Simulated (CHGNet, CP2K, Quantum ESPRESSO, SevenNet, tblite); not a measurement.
# Bulk modulus two ways: MgAl2C2 (P-3m1) (90 atoms), SevenNet 0

The cell holds 90 atoms (18 Mg, 36 Al and 36 C). Recipe: MgAl2C2, space group P-3m1, structure from the Crystallography Open Database, 3 x 3 x 2 conventional cells; every coordinate displaced by a Gaussian of 0.01 Å. Then the atoms were relaxed with SevenNet 0 in the fixed cell.

Calculated with SevenNet 0: SevenNet 0, trained on PBE(+U) plane-wave data, no dispersion term. The cell is scaled evenly by ±3 % in volume, and SevenNet 0 relaxes the atoms at each volume before the single point.

| volume (Å³/atom) | energy less the middle row's (meV/atom) | pressure (GPa) |
| --- | --- | --- |
| 11.145 | 6.221 | 4.961 |
| 11.490 | 0.000 | 0.920 |
| 11.835 | 1.939 | -2.701 |

**Question.** Find the bulk modulus at the middle volume from the pressures and from the energies, and check the printed pressure against the slope of the energy (1 meV/Å³ = 0.16022 GPa).

**Working.**

The step is h = 0.3447 Å³. From pressures: B = −V dP/dV = 11.490 × (4.961 − (-2.701)) / (2 × 0.3447) = 128 GPa.

From energies: B = V d²E/dV² = 11.490 × (6.221 + (1.939)) / 0.3447² = 789.0 meV/Å³ = 126 GPa.

Slope: P = −dE/dV = −(1.939 − (6.221)) / (2 × 0.3447) = 6.21 meV/Å³ = 1.00 GPa, against 0.92 GPa printed.

The two moduli agree within 1 %.

A central difference over ±3 % overstates P by about B(1 + B′)(0.03)²/6, some 0.10 GPa for B′ = 4.

Limits: three points, a static cell at zero temperature, the cell shape held; the modulus is that at 0.9 GPa, not at zero pressure.

Measured cost of this study's runs, whether or not they are used above (SevenNet, MgAl2C2, 90 atoms), on shared hosts:

| run | hardware | runs | wall time |
| --- | --- | --- | --- |
| relaxation | 4 threads of Arm Neoverse V1 | 3 | 13 to 22 s each |
| single point | 1 thread of Arm Neoverse V1 | 3 | 10 to 11 s each |

[Hosts, paths, dates, database ids (printed as entryN), source tags and the programs' standing remarks are cut or masked in the printed files.]

[This study's Quantum ESPRESSO runs used version 7.5.]
